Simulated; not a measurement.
# The AlP/GaP superlattice along [001]: levels across the interface, part 3 of 3

Aim: core levels and layer-resolved states across the AlP/GaP superlattice along [001].

DFT, PBE, plane-wave PAW, default files, scalar-relativistic.

So far, gap on the k-mesh (eV): step 3 (bands by layer) 1.44.

### Step 5. An end member: AlP

System of this step: AlP. It takes space group F-43m (No. 216, cubic). The conventional cell has a = 5.451 Å, b = 5.451 Å, c = 5.451 Å, α = 90.00°, β = 90.00°, γ = 90.00°. Al has 4 P at 2.36 Å nearest. Nearest to P lie 4 Al at 2.36 Å. Farther neighbours are not listed.

The pure end member fixes one end of the scale.

Contents of input.yaml:

```yaml
crystal:
  lattice:
    - [3.8540855109, 0.0, 0.0]
    - [0.0, 3.8540855109, 0.0]
    - [0.0, 0.0, 5.45155]
  atoms:
    - { symbol: Al, position: [0.0, 0.0, 0.0] }
    - { symbol: P, position: [0.5, 0.0, 0.25] }
    - { symbol: Al, position: [0.5, 0.5, 0.5] }
    - { symbol: P, position: [0.0, 0.5, 0.75] }
kpoints:
  mp_grid: { grid: [8, 8, 6] }
scf:
  occupations: { method: fermi_dirac, width: 0.02 }
  n_extra_bands: 8
hamiltonian:
  xc: pbe
  pseudopotentials: { kind: paw }
output:
  forces: true
  stress: true
  write_potential: true
  volumetric_format: []
  dos:
    projected: true
    de: 0.05
    e_range: [-30, 12]
    nscf_kmesh: { grid: [12, 12, 8] }
```

Started as:

```bash
$ dft run input.yaml --threads 8 --pin off --max-ram 12288MiB --backend cpu --events-out ev --progress --plain --runs-dir out
```

It took 2.1 s on 8 threads of AMD EPYC 9B14 (Zen 4), shared host; peak memory 0.54 GiB; 14 s of CPU time.

Numbers from this step:

```
free energy                                    : -2588.8665 eV
Fermi energy                                   : 5.882 eV
symmetry operations                            : 16
pressure                                       : 2.747 GPa
gap on the k-mesh                              : 1.571 eV
share of occupied states in no projected shell : 0.0075 of the occupied states in the window
```

The DOS has structure finer than the step of the table below, so its rows give means over 0.5 eV, whole bins alone (the curve runs from -13.0 to 6.02 eV). Peaks (eV: height): total -9.28: 3.58, -4.98: 6.84, 3.82: 3.78, 4.82: 5.05; P 3p -4.98: 3.83, -1.08: 2.51, 3.92: 0.737, 4.82: 0.701; Al 3p -9.28: 1.07, -1.98: 0.943, 3.72: 1.26, 4.82: 2.29; P 3s -9.28: 2.37, 3.42: 0.437, 4.82: 0.354; Al 3s -9.78: 0.348, -4.98: 2.29, 3.72: 0.766, 4.82: 0.495.

The DOS by E, zero at the valence-band maximum; means over each step; values in states/eV/cell:

```csv
E (eV),total,P 3p,Al 3p,P 3s,Al 3s
-12.0,0,0,0,0,0
-11.5,0.156,0.00224,0.0155,0.0788,0.0590
-11.0,0.681,0.0190,0.134,0.336,0.190
-10.5,1.15,0.0382,0.291,0.590,0.227
-10.0,2.12,0.0575,0.567,1.21,0.287
-9.5,3.13,0.0473,0.897,1.97,0.204
-9.0,0.758,0.00348,0.229,0.509,0.0126
-8.5,0,0,0,0,0
-8.0,0,0,0,0,0
-7.5,0,0,0,0,0
-7.0,0,0,0,0,0
-6.5,0,0,0,0,0
-6.0,0,0,0,0,0
-5.5,0.394,0.218,0.0720,0.00593,0.0952
-5.0,3.79,2.12,0.359,0.103,1.18
-4.5,1.49,0.831,0.168,0.119,0.358
-4.0,0.823,0.471,0.0945,0.0928,0.159
-3.5,1.07,0.646,0.243,0.0701,0.0991
-3.0,2.24,1.40,0.619,0.0688,0.132
-2.5,2.52,1.61,0.688,0.0663,0.137
-2.0,3.25,2.18,0.892,0.0462,0.105
-1.5,3.33,2.37,0.815,0.0378,0.0751
-1.0,3.20,2.44,0.662,0.0193,0.0403
-0.5,1.63,1.33,0.254,0.00725,0.0134
0.0,0.268,0.234,0.0275,5.0e-4,7.8e-4
0.5,0,0,0,0,0
1.0,0,0,0,0,0
1.5,0.0182,4.3e-4,0.0108,0.00437,3.2e-4
2.0,0.337,0.0208,0.185,0.0684,0.0170
2.5,0.808,0.0932,0.382,0.117,0.0849
3.0,1.73,0.261,0.652,0.197,0.300
3.5,3.43,0.567,1.18,0.396,0.700
4.0,2.76,0.561,0.876,0.223,0.568
4.5,2.03,0.326,0.738,0.139,0.288
5.0,4.15,0.626,1.86,0.237,0.388
5.5,2.86,0.471,1.28,0.112,0.209
```

Maxima picked by a test of local sharpness, so broad peaks and shoulders can be missing; peaks within 0.45 eV of a curve's cut are left out. Valence peaks, by row:

```csv
photon energy (eV),binding energy (eV),height (% of the maximum within 13 eV),main shell,its share (%)
21.2,9.659,15.59,P 3s,55.37
21.2,4.909,69.01,P 3p,79.84
21.2,1.109,100,P 3p,95.5
150,9.609,55.89,P 3s,79.16
150,4.909,73.46,P 3p,68.96
150,1.609,100,P 3p,85.34
150,1.109,99.36,P 3p,88.37
400,9.609,84.03,P 3s,84.74
400,4.909,84.29,P 3p,59.55
400,1.609,100,P 3p,84.57
1487,9.609,100,P 3s,90.98
1487,4.909,58.34,Al 3s,48.1
1487,1.659,45.59,P 3p,76.14
9252,9.609,100,P 3s,93.88
9252,4.909,37.27,Al 3s,66.56
```

From the valence-band maximum. The planar mean, electrostatic potential by z:

z (Å), planar mean, electrostatic potential (eV) and a bar from the least value:
```
     0.00      -1.17 ##############################
     0.14      -1.22 ##############################
     0.41      -1.56 ###########################
     0.55      -1.84 #########################
     0.68      -2.31 ######################
     0.95      -3.94 ###########
     1.09      -4.83 ######
     1.23      -5.44 #
     1.50      -5.44 #
     1.64      -4.83 ######
     1.77      -3.94 ###########
     2.04      -2.31 ######################
     2.18      -1.84 #########################
     2.32      -1.56 ###########################
     2.59      -1.22 ##############################
     2.73      -1.17 ##############################
     3.00      -1.36 #############################
     3.13      -1.56 ###########################
     3.27      -1.84 #########################
     3.54      -3.03 ##################
     3.68      -3.94 ###########
     3.82      -4.83 ######
     4.09      -5.66 
     4.22      -5.44 #
     4.36      -4.83 ######
     4.63      -3.03 ##################
     4.77      -2.31 ######################
     4.91      -1.84 #########################
     5.18      -1.36 #############################
     5.32      -1.22 ##############################
```

The spectra weight each projected shell by its atomic cross section (Dirac–Hartree–Slater) and angular factor, for unpolarised light with the analyser at 90° from the beam. Broadening, on top of any smearing of the DOS itself: a Gaussian of 0.3 eV and a Lorentzian of 0.1 eV plus 0.08 times the binding energy (full widths), Fermi edge at 300 K. Curves are cut 10 eV under the photon energy, above any shell that the free atom's threshold puts out of reach, or at the lower edge of the window: 11.2 eV at 21.2 eV, 13 eV at 150 eV, 13 eV at 400 eV, 13 eV at 1486.7 eV and 13 eV at 9251.7 eV. Dipole terms alone, which is rough above 3 keV; no background, satellites or final-state effects.

Share of each shell in the spectrum's area (%), by photon energy:

```csv
shell,21.2 eV,150 eV,400 eV,1486.7 eV,9251.7 eV
Al 3s,7.0,7.4,10.2,15.6,18.8
Al 3p,4.2,9.4,6.9,3.1,0.6
P 3s,5.4,22.3,30.9,52.7,74.2
P 3p,83.3,61.0,52.1,28.7,6.4
```

### Step 6. An end member: GaP

System of this step: GaP. It takes space group F-43m (No. 216, cubic). Conventional cell: a = 5.451 Å, b = 5.451 Å, c = 5.451 Å, α = 90.00°, β = 90.00°, γ = 90.00°. Nearest to Ga lie 4 P at 2.36 Å. P has 4 Ga at 2.36 Å nearest. Farther neighbours are not listed.

input.yaml, the sections that differ from step 5:

```yaml
crystal:
  lattice:
    - [3.8540855109, 0.0, 0.0]
    - [0.0, 3.8540855109, 0.0]
    - [0.0, 0.0, 5.4505]
  atoms:
    - { symbol: Ga, position: [0.0, 0.0, 0.0] }
    - { symbol: P, position: [0.5, 0.0, 0.25] }
    - { symbol: Ga, position: [0.5, 0.5, 0.5] }
    - { symbol: P, position: [0.0, 0.5, 0.75] }
# kpoints, scf, hamiltonian, output: as in step 5
```

It took 2.8 s on 8 threads; peak memory 0.58 GiB.

This step gave:

| Property | Result |
| --- | --- |
| free energy | -9079.0990 eV |
| Fermi energy | 7.884 eV |
| pressure | 2.508 GPa |
| gap on the k-mesh | 1.594 eV |
| share of occupied states in no projected shell | 0.0026 of the occupied states in the window |

The DOS has structure finer than the step of the table below, so its rows give means over 1 eV, whole bins alone (the curve runs from -16.1 to 5.77 eV). Peaks (eV: height): total -14.4: 95.5; P 3p -6.4: 2.15, -2.2: 2.05, 2.9: 1.05, 4.6: 0.995; Ga 4p -2.2: 0.917, 2.8: 1.14, 4.6: 2.42, 5.7: 1.52; P 3s -14.6: 1.11, -9.6: 1.59, -6.3: 0.221, 2.8: 0.522; Ga 4s -10.4: 0.386, -6.4: 2.07, 2.9: 0.950.

DOS against E, zero at the valence-band maximum; means over each step; values in states/eV/cell:

```csv
E (eV),total,P 3p,Ga 4p,P 3s,Ga 4s,Ga 3d
-15,9.54,0.0453,0.0263,0.115,0.00662,9.35
-14,10.5,0.0359,0.00299,0.00213,5.5e-4,10.4
-13,0.00167,1.4e-5,6.9e-5,8.3e-4,7.3e-4,0
-12,0.477,0.0168,0.0828,0.215,0.152,0.00757
-11,1.21,0.0548,0.290,0.566,0.257,0.0352
-10,2.23,0.0595,0.597,1.25,0.233,0.0842
-9,0.0797,4.4e-4,0.0241,0.0504,0.00141,0.00324
-8,0,0,0,0,0,0
-7,0.338,0.152,0.0169,0.00775,0.158,0.00103
-6,2.26,0.993,0.234,0.153,0.853,0.00993
-5,0.702,0.316,0.0821,0.0987,0.194,0.00618
-4,1.20,0.669,0.345,0.0667,0.101,0.00795
-3,2.52,1.53,0.780,0.0686,0.113,0.0143
-2,2.90,1.93,0.820,0.0446,0.0705,0.0197
-1,1.87,1.37,0.433,0.0144,0.0225,0.0171
0,0.210,0.171,0.0326,7.8e-4,0.00112,0.00252
1,0,0,4.3e-6,1.7e-6,0,0
2,0.987,0.195,0.309,0.155,0.212,0.00274
3,3.01,0.797,0.804,0.358,0.683,0.00734
4,2.12,0.477,0.884,0.196,0.223,0.00315
5,3.03,0.701,1.43,0.107,0.175,0.00464
```

Simulated valence spectra by photon energy, shown to 13 eV, since a deeper line would dwarf them at some energies; the 100 % can be that line's tail at the edge; this run's widths, added to any smearing of the DOS itself: Gaussian 0.45 eV, Lorentzian 0.05 eV plus 0.08 an eV of depth. Table of intensity by binding energy, zero at the valence-band maximum; values in % of the maximum within 13 eV:

```csv
binding energy (eV),21.2 eV,150 eV,900 eV,1486.7 eV,5950 eV
-1.0,1.32,1.30,1.41,1.55,1.41
-0.5,2.06,1.49,1.63,1.83,1.73
0.0,8.54,2.62,2.91,3.40,3.30
0.5,32.9,6.51,7.52,9.21,9.61
1.0,69.0,11.8,14.2,18.0,20.3
1.5,94.5,15.2,19.1,24.8,30.4
2.0,99.0,15.6,20.4,27.2,36.5
2.5,96.1,15.1,20.3,27.5,39.3
3.0,80.3,13.1,18.3,25.2,39.5
3.5,66.0,11.4,16.2,22.4,36.8
4.0,36.1,7.91,11.3,15.9,29.0
4.5,19.0,6.30,9.34,13.5,29.1
5.0,19.3,7.00,10.8,16.1,38.2
5.5,24.8,8.58,13.9,21.4,55.0
6.0,35.7,11.2,19.3,30.7,85.9
6.5,33.7,11.3,19.2,30.5,86.9
7.0,11.9,7.30,10.2,14.4,32.8
7.5,4.95,6.58,8.01,9.91,15.8
8.0,3.60,7.28,8.62,10.3,13.9
8.5,3.97,8.74,10.6,12.9,17.6
9.0,6.83,11.6,15.4,20.0,31.4
9.5,14.8,17.2,26.3,36.8,67.5
10.0,20.5,22.5,35.4,50.6,97.5
10.5,18.1,24.9,36.9,51.1,95.0
11.0,11.6,27.3,36.3,47.0,77.1
11.5,-,32.6,38.8,46.4,61.6
12.0,-,43.0,46.9,51.6,49.9
12.5,-,63.2,64.8,66.8,43.3
```

From the valence-band maximum. Table of planar mean, electrostatic potential by z:

z (Å), planar mean, electrostatic potential (eV) and a bar from the least value:
```
     0.00      -2.65 #############################
     0.27      -2.57 #############################
     0.55      -2.54 ##############################
     0.82      -3.47 ######################
     0.95      -4.33 ###############
     1.23      -5.87 ##
     1.50      -5.87 ##
     1.77      -4.33 ###############
     2.04      -2.85 ###########################
     2.32      -2.51 ##############################
     2.59      -2.63 #############################
     2.73      -2.65 #############################
     3.00      -2.57 #############################
     3.27      -2.54 ##############################
     3.54      -3.47 ######################
     3.82      -5.23 #######
     4.09      -6.09 
     4.36      -5.23 #######
     4.50      -4.33 ###############
     4.77      -2.85 ###########################
     5.04      -2.51 ##############################
     5.31      -2.63 #############################
```

Recipe: projected DOS times atomic cross section and asymmetry factor (unpolarised light, 54.7° from the beam), occupied states only, Fermi edge at 77 K, a Lorentzian width of 0.05 eV growing by 0.08 eV per eV of binding energy, and a resolution of 0.45 eV. Curves are cut 10 eV under the photon energy, above any shell that the free atom's threshold puts out of reach, or at the lower edge of the window: 11.2 eV at 21.2 eV, 16.2 eV at 150 eV, 16.2 eV at 900 eV, 16.2 eV at 1486.7 eV and 16.2 eV at 5950 eV. Matrix elements of the solid and inelastic losses aren't modelled, nor non-dipole terms, which matter above 3 keV.

Share of each shell in the spectrum's area (%), by photon energy:

```csv
shell,21.2 eV,150 eV,900 eV,1486.7 eV,5950 eV
Ga 4s,0.4,0.4,1.8,3.6,22.6
Ga 4p,29.3,0.2,1.4,2.3,5.9
Ga 3d,0.0,94.9,90.3,84.9,47.8
P 3s,3.8,1.2,3.4,5.7,20.3
P 3p,66.5,3.2,3.1,3.4,3.4
```

Cross sections used, in Mb an electron:

```csv
shell,21.2 eV,150 eV,900 eV,1486.7 eV,5950 eV
Ga 4s,0.0091,0.022,0.0014,5.8e-4,3.3e-5
Ga 4p,0.35,0.0076,6.4e-4,2.1e-4,5.0e-6
Ga 3d,-,0.57,0.0079,0.0015,7.6e-6
P 3s,0.075,0.054,0.0022,7.5e-4,2.4e-5
P 3p,0.40,0.052,7.2e-4,1.6e-4,1.5e-6
```

### Step 7. Results

```
spread of the P level over the listed sites : 0.32 eV
```

What this shows: No offset is given: the bulk runs kept a spacing along [001] that differs by 1.9 % from that of the relaxed layers, so they aren't the layers' strain state. Over the listed sites the core levels spread as follows: P 0.32 eV. Among the sites run, the most bound P 2p level is that of P45 (GaP middle), bonded to 4 Ga; the least bound, 0.32 eV shallower, that of P13 (AlP middle), bonded to 4 Al. That is the order that electronegative neighbours give as a rule, though screening of the hole enters too. These are excitation energies with the electron kept in the cell, so its attraction to the hole, which differs by site, enters the order. At 21.2 eV the valence spectrum has its highest listed peaks within 10.8 eV at 2.1 eV (P 3p) and 5.2 eV (P 3p). At 1486.7 eV the valence spectrum has its highest listed peaks within 13 eV at 2.2 eV (P 3p), 6.0 eV (Ga 4s) and 9.9 eV (P 3s), and the deeper Ga 3d line at 14.3 eV is higher still (without the spin–orbit splitting that a measurement shows). The shell named is the one with most of the intensity, cross sections included, not always the one with most states there. In the main run, from 1486.7 eV towards hard X-rays the P 3s share grows by 26 points, as its cross section falls more slowly with photon energy than those of the shells it gains on. Semilocal functionals put filled localised shells such as Ga 3d too near the top of the filled states.

[Logs are printed without paths, hosts, clocks, repeated set-up lines and the standing remarks that a program may print on its own settings, such as how far it seeks lower states.]

[Hosts, paths, dates, database ids (printed as entryN), source tags and the programs' standing remarks are cut or masked in the printed files.]

[Maps of the electrostatic potential energy from the program leave out the sawtooth potential of an applied field or a dipole correction, so their vacuum need not be flat; work functions include it.]
